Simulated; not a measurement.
# CdTe (F-43m): how G0W0 depends on its starting point

How much of the starting functional survives in the G0W0 gap of CdTe (F-43m)?

Program: an electronic-structure code. Level of theory: G0W0 on several functionals, plane waves, PAW. Results are calculated unless marked as measured.

In doubt: masses and optical values from hybrid runs of this build are listed as unsure (step 4), which bears on the screening that GW takes from such a start.

## Step 1: The starting structure

Symmetry: F-43m, No. 216, cubic system. The conventional cell has a = 6.480 Å, b = 6.480 Å, c = 6.480 Å, α = 90.00°, β = 90.00°, γ = 90.00°. Cd has 4 Te at 2.81 Å nearest. Nearest to Te lie 4 Cd at 2.81 Å. Farther neighbours and most contacts between anions are not listed.

The cell and positions come from the Crystallography Open Database and are kept as given unless a step says otherwise. Spin-orbit coupling is left out unless a step names it. The default PAW set here is soft_2. Its files were made with PBE.

## Step 2: G0W0 on PBE

G0W0 replaces the xc potential by the self-energy, built once from these orbitals. Only a window of levels is corrected, while the sums run over the empty bands that the input names.

This step: G0W0 on PBE, plane waves, PAW.

input.yaml reads:

```yaml
crystal:
  lattice:
    - [0.0, 3.24, 3.24]
    - [3.24, 0.0, 3.24]
    - [3.24, 3.24, 0.0]
  atoms:
    - { symbol: Cd, position: [0.0, 0.0, 0.0] }
    - { symbol: Te, position: [0.25, 0.25, 0.25] }
kpoints:
  mp_grid: { grid: [4, 4, 4] }
hamiltonian:
  xc: pbe
scf:
  occupations: { method: fixed }
gw:
  n_empty_bands: 203
  ecut_chi: 120
  qp_bands: [v2, c2]
  qp_kpoints: band_edges
  screening: { model: contour_deformation }
```

The run is started by

```console
$ dft run input.yaml --threads 3 --pin off --max-ram 92160MiB --backend cuda --events-out ev --progress --plain --runs-dir out --devices 1 --max-vram 13GiB  # rebuilt from the run's record
```

Numbers of over 12 decimals in the logs are rounded to 6 here.

What it wrote:

```text
GPUs: using 1 of 1 available (devices: 1).
Engine: dft, x86_64-unknown-linux-gnu
Pseudopotentials: kind: paw
Pseudopotential: Cd, paw, valence charge 20, recommended cutoff 420 eV (normal), Cd.paw
Pseudopotential: Te, paw, valence charge 16, recommended cutoff 420 eV (normal), Te.paw
Functional definition: PBE
  parameter kappa = 0.804
  parameter beta = 0.066725
  exchange = pbe_x(kappa = kappa, mu = beta*pi^2/3)
  correlation = pbe_c(beta = beta)
device memory: the entry about to start is reckoned to put 1.1 GiB on a device that reports 51.2 GiB free (of which the cap on the GPU budget leaves the run 13.0 GiB)
GPU FFT provider: cuFFT
GPU libraries: cuBLAS 13.8.2, cuFFT 12.4.0, cuSOLVER 12.3.4
Crystal: 2 atoms, lattice volume = 68.024 Å³
Basis set: ecut = 420 eV, 1363 PW (Γ)
Bands: 22, of which v1, the nominal top of the filled ones, is band 18 counted from 1 (17 counted from 0)
Symmetry: 24 space group operations
Space group: F-43m (ITA 216), of the structure as read, at distance tolerance 4.1e-5 Å
k-points: 8 of 64 (time reversal used)
Non-local potential: Cd, projectors of the file, l = 0: 3, l = 1: 2, l = 2: 2, l = 3: 1
Non-local potential: Te, projectors of the file, l = 0: 2, l = 1: 2, l = 2: 2, l = 3: 2
PAW form: soft (Blöchl's): semilocal exchange-correlation on the pseudo side does not see the compensation charge
PAW one-centre angular grid: Cd, 590 points (default); XC on 64 Gauss nodes
PAW one-centre angular grid: Te, 590 points (default); XC on 64 Gauss nodes
Initial density: superposition of atomic densities (neutral atoms: chi_scale 0, normalization atom), corrected by the library's trained network
Initial wavefunctions: pseudopotential atomic-orbital guess
GPU buffer pool allocated for 32768 grid points (all kernels)
GPU transforms: local potential and band sums: pruned to the plane-wave sphere, on 30×32×32
Functional: x = pbe(κ = 0.804, μ = 0.219515), c = pbe(β = 0.066725)
SCF iter   1: F=—  HF=-15235.242811 eV  |F-HF|=—  |Δ(HF+E_count)|=         —  Δρ=6.83e-4  dr2=5.87e-4  ethr=1.77e-3  ⟨swp⟩=4.9  Hψ=686  notcnv=0  defer=14
preconditioner: auto → none  [insulator: Δε(μ)=0.753 eV  Ē_g=11.373 eV  n_scr=14 (ndim 8)  ℏωp=19.1 eV  f_vac=0.191  ε∞_Penn≈3.8]
SCF iter   2: F=—  HF=-15235.242897 eV  |F-HF|=—  |Δ(HF+E_count)|=   8.62e-5  Δρ=3.05e-4  dr2=5.50e-5  ethr=1.63e-6  ⟨swp⟩=4.1  Hψ=497  notcnv=0  defer=12
SCF iter   3: F=—  HF=-15235.242932 eV  |F-HF|=—  |Δ(HF+E_count)|=   3.45e-5  Δρ=1.04e-4  dr2=5.48e-6  ethr=1.53e-7  ⟨swp⟩=2.0  Hψ=320  notcnv=0  defer=12
SCF iter   4: F=—  HF=-15235.242954 eV  |F-HF|=—  |Δ(HF+E_count)|=   2.25e-5  Δρ=4.29e-5  dr2=9.66e-7  ethr=1.52e-8  ⟨swp⟩=2.0  Hψ=253  notcnv=0  defer=14
iter 5 did not close the SCF: its close was put off for the readings that it lacked (scf_convergence_deferred on its scf_iter line)
SCF iter   5: F=-15235.242962 eV  HF=-15235.242962 eV  |F-HF|=4.22e-7  |Δ(HF+E_count)|=   8.02e-6  Δρ=9.16e-6  dr2=4.61e-8  ethr=2.68e-9  ⟨swp⟩=2.0  Hψ=251  notcnv=0  defer=16
SCF iter   6: F=-15235.242963 eV  HF=-15235.242963 eV  |F-HF|=3.50e-9  |Δ(HF+E_count)|=   4.90e-7  Δρ=1.06e-6  dr2=1.16e-9  ethr=1.28e-10  ⟨swp⟩=4.6  Hψ=689  notcnv=0
SCF 1 converged in 6 iterations: F = -15235.242963 eV  dr2 = 1.16e-9
  greatest PAW one-centre occupation: 1.000 electrons in one spin orbital (limit 2), on the Cd atom at site 0 (counted from 0), in its partial waves of l = 0
device memory: the entry about to start is reckoned to put 1.6 GiB on a device that reports 51.2 GiB free (of which the cap on the GPU budget leaves the run 13.0 GiB)
NSCF: frozen V_eff on 8 k-points
the band table was solved once the SCF had ended and its energy, with any forces and stress, was formed, with the checks that follow a solve (824 applications of the Hamiltonian). They found nothing against the state; the energy, forces and stress were not computed again (output.eigenvalues in the input reference)
device memory: the entry about to start is reckoned to put 4.3 GiB on a device that reports 51.2 GiB free (of which the cap on the GPU budget leaves the run 13.0 GiB)
NSCF: frozen V_eff on 8 k-points
G₀W₀ screening: q 1/8
[... further progress lines ...]
device memory: the entry about to start is reckoned to put 0.4 GiB on a device that reports 51.4 GiB free (of which the cap on the GPU budget leaves the run 13.0 GiB)
NSCF: frozen V_eff on 1 k-points
SCF converged after 6 iterations
Free energy (F): -15235.242963 eV
Harris-Foulkes:  -15235.242963 eV  (|F-HF|=3.50e-9)
Internal energy: -15235.242963 eV  (E = F + TS)
E sigma→0 (E₀):  -15235.242963 eV
Fermi energy:    7.493305 eV
--- Per-component energies (eV) ---
  E_band       = -788.927521
  E_kinetic    = 685.965725
  E_local      = -5419.153341  (includes V_loc(G=0)·N_el)
  E_nonlocal   = -276.664330
  E_hartree    = 2733.827812
  E_xc         = -301.206715
  E_vxc        = -326.025417  (∫ρ·V_xc dr)
  E_paw        = -8745.987678  (= ΣΔE_a)
  E_vpaw       = -920.707399  (= ΣTr[D̂ρ^β])
  E_aug_tail   = -0.000149  (compensation charges beyond the density's cutoff)
  E_ewald      = -3912.024287
  E_smearing   = -0.000000  (= −TS)
  E_closure    = 0.000000  (closes the sum)
  Σ components = -15235.242963   (vs F -15235.242963, Δ=0.00e0)
--- Band table (eV; the first three rows and the last of 8) ---
  k-point 0: bands = [... 14 lower, -0.5564, 7.4933, 7.4933, 7.4933, 8.2549, 12.0932, 12.0932, 12.0932]
  k-point 1: bands = [... 14 lower, -0.5568, 4.7640, 7.0639, 7.0639, 9.4755, 12.6447, 12.6447, 12.8540]
  k-point 2: bands = [... 14 lower, -0.1996, 3.0635, 6.7169, 6.7169, 9.3049, 12.6857, 12.6857, 14.5530]
  k-point 7: bands = [... 14 lower, 0.0230, 3.3010, 5.1687, 5.2940, 11.7422, 12.1727, 13.0480, 13.8033]
--- G₀W₀: contour deformation, 8 samples at zero and on the imaginary axis and 2 off it, 64 q-points, 203 empty bands' worth ---
  eigenvalues of the whole cell's RPA ε∞ on this k-mesh (on a slab, of 1 + 4πα/V) = 26.1152, 26.1152, 26.1152; static W/v taken at q = 0 is 0.038292
  bands read: the sum over 221 bands ends inside a degenerate multiplet in 4 slots, whose members it reads at an even weight; the widest, k=0: bands 221 to 222 (counted from 1) at 1/2 each
  gw.qp_kpoints: band_edges: 5 of 8 stored k-points solved, in 1 pass; an edge of the gap read off the rows below is read off those points alone
    valence top: of the k-points left out ik 5 came nearest to being solved in a further pass, in band 18 (counted from 1, as in the quasiparticle table): it holds the edge there only if its correction is more favourable than any solved in that band by at least 0.807 eV; those differ by 0.110 eV
    conduction bottom: of the k-points left out ik 4 came nearest to being solved in a further pass, in band 19 (counted from 1, as in the quasiparticle table): it holds the edge there only if its correction is more favourable than any solved in that band by at least 1.959 eV; those differ by 0.269 eV
    ik  band        ε_KS         Σx   Σc(E_QP)       V_xc       Z   E_QP_lin       E_QP  E_QP is
     0    17      7.4933   -17.9153     1.5163   -15.8818  0.7367     6.9557     6.9761  root
     0    18      7.4933   -17.9153     1.5163   -15.8818  0.7367     6.9557     6.9761  root
     0    19      8.2549    -9.3458    -3.8728   -13.3112  0.7586     8.3479     8.3475  root
     0    20     12.0932    -6.6148    -4.1721   -10.8472  0.7406    12.1536    12.1533  root
     1    17      7.0639   -17.2942     1.6110   -15.1350  0.7335     6.4912     6.5157  root
     1    18      7.0639   -17.2942     1.6110   -15.1350  0.7335     6.4912     6.5157  root
     1    19      9.4755    -8.7018    -3.9077   -12.6953  0.7527     9.5616     9.5613  root
     1    20     12.6447    -6.7352    -4.3086   -11.1138  0.7353    12.7150    12.7148  root
     2    17      6.7169   -16.9106     1.7247   -14.6120  0.7298     6.1146     6.1430  root
     2    18      6.7169   -16.9106     1.7247   -14.6120  0.7298     6.1146     6.1430  root
     2    19      9.3049    -8.3643    -3.8679   -12.3052  0.7553     9.3781     9.3779  root
     2    20     12.6857    -6.5003    -4.2329   -10.7698  0.7349    12.7223    12.7222  root
     3    17      6.4056   -16.4565     1.7849   -14.0845  0.7267     5.7872     5.8185  root
     3    18      6.4056   -16.4565     1.7849   -14.0845  0.7267     5.7872     5.8185  root
     3    19     10.4297    -8.8765    -4.0015   -12.9953  0.7449    10.5476    10.5469  root
     3    20     10.8230    -6.4731    -3.8738   -10.2715  0.7553    10.7478    10.7475  root
     6    17      5.6269   -15.6794     2.0644   -12.9877  0.7148     4.9584     4.9995  root
     6    18      5.6269   -15.6794     2.0644   -12.9877  0.7148     4.9584     4.9995  root
     6    19     10.0947    -5.9079    -3.6163    -9.3728  0.7623     9.9444     9.9433  root
     6    20     10.1631    -8.0919    -3.8108   -11.9388  0.7517    10.1993    10.1992  root
```

The job ended after 8.3 s (1 × NVIDIA H100 80GB HBM3 (shared by 6 runs) with 3 threads of AMD EPYC 7R13 (Zen 3), shared host; peak memory 1.2 GiB).

The column dr2 measures how far the density is from self-consistency, as an energy; F and HF (Harris–Foulkes) agree once it is small.

This step gave:

* bands summed: 221
* RPA ε∞ on this mesh (eigenvalues): 26.12, 26.12, 26.12
* plane waves in the screening matrix: 181
* q-points in the mesh: 64
* G0W0 gap on the mesh: 1.371 eV
* k of the valence top: 0, 0, 0
* k of the conduction bottom: 0, 0, 0
* starting gap on the mesh: 0.7616 eV
* Z at the valence top: 0.7367
* Z at the conduction bottom: 0.7586
* least direct G0W0 gap on the computed points: 1.371 eV

The gap on the mesh goes from 0.76 eV to 1.37 eV, a correction of +0.61 eV. Between the two edge states, bare exchange in place of the xc potential would open the gap by 6.00 eV, and correlation takes back 5.39 eV.

## Step 3: G0W0 on r2SCAN

The same correction from a different start measures what one shot leaves open.

This step: G0W0 on r2SCAN, plane waves, PAW.

Changes to input.yaml since step 2:

```diff
@@ -11,3 +11,3 @@
 hamiltonian:
-  xc: pbe
+  xc: r2scan
 scf:
```

What it wrote:

```text
GPUs: using 1 of 1 available (devices: 1).
[...]
GPU FFT provider: cuFFT
GPU libraries: cuBLAS 13.8.2, cuFFT 12.4.0, cuSOLVER 12.3.4
Crystal: 2 atoms, lattice volume = 68.024 Å³
Basis set: ecut = 500 eV, 1759 PW (Γ), exchange–correlation on 144×144×144 points (64 copies of the dense FFT grid, shifted against one another)
Bands: 22, of which v1, the nominal top of the filled ones, is band 18 counted from 1 (17 counted from 0)
[... 1 set-up line as in the run before ...]
[...]
k-points: 8 of 64 (time reversal used)
[...]
GPU buffer pool allocated for 46656 grid points (all kernels)
[...]
SCF iter   1: F=—  HF=-15264.066526 eV  |F-HF|=—  |Δ(HF+E_count)|=         —  Δρ=4.63e-3  dr2=7.75e-3  dr2_τ=1.12e-2  ethr=1.77e-3  ⟨swp⟩=4.8  Hψ=696  notcnv=0  defer=11
[...]
SCF iter   6: F=-15264.075371 eV  HF=-15264.075371 eV  |F-HF|=1.06e-10  |Δ(HF+E_count)|=  5.46e-11  Δρ=6.71e-6  dr2=1.09e-8  dr2_τ=1.01e-9  ethr=2.78e-10  ⟨swp⟩=5.5  Hψ=661  notcnv=0
SCF 1 converged in 6 iterations: F = -15264.075371 eV  dr2 = 1.09e-8
[...]
NSCF: frozen V_eff on 8 k-points
[...]
G₀W₀ screening: q 1/8
[... further progress lines ...]
[...]
SCF converged after 6 iterations
Free energy (F): -15264.075371 eV
[...]
Internal energy: -15264.075371 eV  (E = F + TS)
E sigma→0 (E₀):  -15264.075371 eV
Fermi energy:    7.237357 eV
[...]
--- Band table (eV; the first three rows and the last of 8) ---
  k-point 0: bands = [... 14 lower, -1.1024, 7.2374, 7.2374, 7.2374, 8.5089, 12.2780, 12.2780, 12.2780]
  k-point 1: bands = [... 14 lower, -1.1025, 4.5247, 6.8032, 6.8032, 9.6598, 12.8318, 12.8318, 13.0164]
  k-point 2: bands = [... 14 lower, -0.7182, 2.7442, 6.4483, 6.4483, 9.4714, 12.8345, 12.8345, 14.6248]
  k-point 7: bands = [... 14 lower, -0.4805, 3.0244, 4.8525, 4.9956, 11.9063, 12.1743, 13.3284, 13.9454]
[...]
0    17      7.2374   -17.9485     1.4407   -16.0982  0.7639     6.8226     6.8278  root
     0    18      7.2374   -17.9485     1.4407   -16.0982  0.7639     6.8226     6.8278  root
     0    19      8.5089    -9.0335    -3.8422   -12.8945  0.7853     8.5277     8.5277  root
     0    20     12.2780    -6.5845    -4.0314   -10.6667  0.7695    12.3288    12.3287  root
     1    17      6.8032   -17.3477     1.5217   -15.3839  0.7608     6.3548     6.3612  root
     1    18      6.8032   -17.3477     1.5217   -15.3839  0.7608     6.3548     6.3612  root
     1    19      9.6598    -8.5080    -3.8666   -12.4500  0.7798     9.7354     9.7352  root
     1    20     12.8318    -6.6663    -4.1559   -10.8793  0.7625    12.8890    12.8889  root
[...]
6    17      5.3292   -15.7253     1.9147   -13.2885  0.7437     4.7960     4.8070  root
     6    18      5.3292   -15.7253     1.9147   -13.2885  0.7437     4.7960     4.8070  root
     6    19     10.1130    -5.7633    -3.5168    -9.2007  0.7895    10.0337    10.0335  root
     6    20     10.2247    -7.9464    -3.7252   -11.7840  0.7794    10.3375    10.3371  root
```

It took 7.9 s on 1 × NVIDIA H100 80GB HBM3 (shared by 6 runs) with 3 threads; peak memory 1.3 GiB.

This step gave:

```yaml
bands_summed: 221
rpa_eps_infinity_on_this_mesh_eigenvalues: 11.81, 11.81, 11.81
plane_waves_in_the_screening_matrix: 181
q_points_in_the_mesh: 64
g0w0_gap_on_the_mesh: 1.700 eV
k_of_the_valence_top: 0, 0, 0
k_of_the_conduction_bottom: 0, 0, 0
starting_gap_on_the_mesh: 1.272 eV
z_at_the_valence_top: 0.7639
z_at_the_conduction_bottom: 0.7853
least_direct_g0w0_gap_on_the_computed_points: 1.700 eV
```

Against the run with 4×4×4 mesh, 203 empty bands, screening to 120 eV on PBE, the gap moves by +0.33 eV, while the start moved by +0.51 eV.

## Step 4: G0W0 on HSE06

This step: G0W0 on HSE06, plane waves, PAW.

Changes to input.yaml since step 3:

```diff
@@ -11,3 +11,3 @@
 hamiltonian:
-  xc: r2scan
+  xc: hse06
 scf:
```

What it wrote:

```text
GPUs: using 1 of 1 available (devices: 1).
[...]
davidson cushion auto → on  (no smearing: the cushion is to keep the highest requested band from converging to the state above it; pin scf.eigensolver.cushion to override)
[...]
GPU FFT provider: cuFFT
GPU libraries: cuBLAS 13.8.2, cuFFT 12.4.0, cuSOLVER 12.3.4
Crystal: 2 atoms, lattice volume = 68.024 Å³
Basis set: ecut = 420 eV, 1363 PW (Γ)
[...]
1    19      9.8411    -8.2982    -3.7946   -12.0829  0.7975     9.8312     9.8312  root
     1    20     13.0403    -6.5197    -4.0460   -10.5210  0.7816    12.9956    12.9955  root
[...]
6    17      4.9942   -15.6549     1.7522   -13.5672  0.7640     4.6558     4.6587  root
     6    18      4.9942   -15.6549     1.7522   -13.5672  0.7640     4.6558     4.6587  root
     6    19     10.2753    -5.6289    -3.4569    -8.9242  0.8058    10.1142    10.1137  root
     6    20     10.4531    -7.6281    -3.6445   -11.2501  0.7971    10.4305    10.4305  root
[key lines of the parts left out:]
Free energy (F): -15243.577111 eV
Fermi energy:    6.991952 eV
```

It took 21 s on 1 × NVIDIA H100 80GB HBM3 (shared by 6 runs) with 3 threads; peak memory 1.3 GiB; 25 s of CPU time.

This step gave:

| Quantity | Value |
| --- | --- |
| bands summed | 221 |
| RPA ε∞ on this mesh (eigenvalues) | 8.864, 8.864, 8.864 |
| plane waves in the screening matrix | 181 |
| G0W0 gap on the mesh | 1.900 eV |
| k of the valence top | 0, 0, 0 |
| k of the conduction bottom | 0, 0, 0 |
| starting gap on the mesh | 1.654 eV |
| least direct G0W0 gap on the computed points | 1.900 eV |

Against the run with 4×4×4 mesh, 203 empty bands, screening to 120 eV on r2SCAN, the gap moves by +0.20 eV, while the start moved by +0.38 eV.

## Step 5: The starts together

All on the 4×4×4 mesh with 203 empty bands and screening to 120 eV. Times are wall times on 1 × NVIDIA H100 80GB HBM3 (shared by 6 runs) with 3 threads of AMD EPYC 7R13 (Zen 3), shared host, good to a factor of about two.

| start | starting gap (eV) | shift (eV) | G0W0 gap (eV) | RPA ε∞ (harmonic mean) | Z (valence, conduction) | time |
| --- | --- | --- | --- | --- | --- | --- |
| PBE | 0.76 | +0.61 | 1.37 | 26.12 | 0.74, 0.76 | 8.3 s |
| r2SCAN | 1.27 | +0.43 | 1.70 | 11.81 | 0.76, 0.79 | 7.9 s |
| HSE06 | 1.65 | +0.25 | 1.90 | 8.86 | 0.78, 0.80 | 21 s |

How the two edges are built up, in eV (the quasiparticle level is the starting level plus Σx plus Σc less Vxc):

| run | edge | start | Σx | Σc | Vxc | Z | QP |
| --- | --- | --- | --- | --- | --- | --- | --- |
| PBE | valence top | 7.49 | -17.92 | 1.52 | -15.88 | 0.74 | 6.98 |
| PBE | conduction bottom | 8.25 | -9.35 | -3.87 | -13.31 | 0.76 | 8.35 |
| r2SCAN | valence top | 7.24 | -17.95 | 1.44 | -16.10 | 0.76 | 6.83 |
| r2SCAN | conduction bottom | 8.51 | -9.03 | -3.84 | -12.89 | 0.79 | 8.53 |
| HSE06 | valence top | 6.99 | -17.73 | 1.31 | -16.15 | 0.78 | 6.72 |
| HSE06 | conduction bottom | 8.65 | -8.87 | -3.78 | -12.63 | 0.80 | 8.62 |

For a hybrid start, Vxc holds its share of exact exchange.

## Step 6: Summary of results

| Item | Value |
| --- | --- |
| G0W0@PBE | 1.37 eV (start 0.76 eV) |
| G0W0@r2SCAN | 1.70 eV (start 1.27 eV) |
| G0W0@HSE06 | 1.90 eV (start 1.65 eV) |
| known limits | not at the basis limit; mesh may overstate the screening; no spin-orbit coupling; coarse k mesh |

**Reading.** The starting gaps span 0.89 eV and the G0W0 gaps 0.53 eV. Between PBE and HSE06, 0.53 eV of the 0.89 eV survives, 59 %. HSE06 screens less than PBE (ε∞ 8.86 against 26.12). Of the 0.53 eV by which its G0W0 gap is higher, the correlation part gives +0.30 eV, and exchange with the one-particle terms, which follow the orbitals, +0.23 eV. The smallest correction, +0.25 eV, is on HSE06, the start nearest to reproducing itself. Bands and cutoff are finite, so the gap is not at the basis limit. The miss can reach some tenths of an eV and take either sign; the mesh is an error of its own. The 4×4×4 mesh is coarse for this cell (its supercell is 18 Å along the shortest edge). The RPA ε∞ on it, from the PBE start, is 26.12; such meshes misread the long-range screening, most where the gap is narrow. For the PBE start: The RPA ε∞ on this mesh reaches over 25; with a narrow direct gap a coarse mesh can overstate it, and the correction is then too small. The many-body steps are scalar-relativistic: spin-orbit coupling is not in them.

[Paths, hosts, dates, memory and timing lines, banners, echoed tables and standing remarks are left out of the program output.]

[Logs are printed without paths, hosts, clocks, repeated set-up lines and the standing remarks that a program may print on its own settings, such as how far it seeks lower states.]

[Runs of the session that timed out or met a known fault of the program may be left out.]

[Cells called generated may have been cut or substituted from an entry of the Crystallography Open Database or the Materials Project.]

[Hosts, paths, dates, database ids (printed as entryN), source tags and the programs' standing remarks are cut or masked in the printed files.]
